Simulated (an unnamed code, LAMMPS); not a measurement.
# Settings and their price: Ga2O3 with crystalline order left by the classical run (95 atoms)

Density of this cell: 4.90 g/cm³. The cell holds 95 atoms: 38 Ga and 57 O. Cell: a = 10.645 Å, b = 10.645 Å, c = 10.645 Å, α = 90.0°, β = 90.0°, γ = 90.0°. 95 atoms (38 Fe, 57 O) placed at random at 4.21 g/cm³, melted at 5000 K for 10 ps at fixed volume with the Morse and Coulomb pair potential with partial charges (Pedone, Malavasi, Menziani, Cormack and Segre, J. Phys. Chem. B 110, 11780 (2006)). Quenched from 5000 K to 300 K at 50 K/ps and fixed volume, held 5 ps, then minimised at fixed cell. Then Fe was replaced by Ga and the cell scaled by 1.003 (the potential has no terms for the new elements, so the cell is a start for a DFT relaxation).

Geometry: as built.

Reference run: Kohn-Sham DFT, PBE, PAW (set soft_2), plane waves (unnamed code), cutoff 420 eV, Γ point, fermi-dirac smearing of 0.05 eV.

- r.m.s. force component: 0.3529 eV/Å
- pressure: -12.54 GPa
- gap (highest filled to lowest empty level): 0.8125 eV
- SCF cycles: 11
- time: 15 s on 4 threads of AMD EPYC 9R45, shared host

Q: Estimate how much each variant changes the results, and its time and memory.
- charge +1 (smearing 0.025 eV, spin polarised)
- support functions low
- cutoff 250 eV
- functional RPBE
- repeat of the reference

Each row is set against the plane-wave reference (Kohn-Sham DFT, PBE, PAW (set soft_2), plane waves; r.m.s. force component 0.353 eV/Å). Energies are set beside the reference only for runs with its functional, potentials and electron count. The program adds a Pulay correction for the finite basis to its stress, so pressure follows the cutoff otherwise than in a code without one. Times are for 4 threads of AMD EPYC 9R45, shared host. The reference's time includes grids, which some other runs skip.

| run | Δ force, r.m.s. (meV/Å) | share of r.m.s. force (%) | Δ energy (meV/atom) | Δ pressure (GPa) | Δ gap (eV) | cycles | time | host memory (GiB) |
| --- | --- | --- | --- | --- | --- | --- | --- | --- |
| reference | - | - | - | - | - | 11 | 15 s | 2.0 |
| charge +1 (smearing 0.025 eV, spin polarised) | 101 | 28.6 | - | - | - | 29 | 27 s | 3.2 |
| support functions low | 0.897 | 0.254 | -5.68 | -0.0175 | 0.0014 | 16 | 86 s | 3.4 |
| cutoff 250 eV | 250 | 70.8 | 1553 | 1.35 | -0.140 | 11 | 4.8 s | 1.2 |
| functional RPBE | 48.7 | 13.8 | - | 3.70 | 0.084 | 11 | 8.7 s | 1.9 |
| repeat of the reference | 0 | 1.0e-4 | 0 | 0 | 0 | 11 | 8.6 s | 1.9 |

The change to functional RPBE moves the forces by 49 meV/Å r.m.s. (14 %). Among numerical settings the force difference runs from 0.90 meV/Å (support functions low) to 250 meV/Å (cutoff 250 eV). At 95 atoms the run with support functions low takes roughly 5.9 times the time of plane waves (whose run also made extra analyses, so the like-for-like ratio is larger), in 16 SCF cycles against 11. Differences between support functions and plane waves include what basis error the plane-wave run still has. 

[Hosts, paths, dates, database ids (printed as entryN), source tags and the programs' standing remarks are cut or masked in the printed files.]
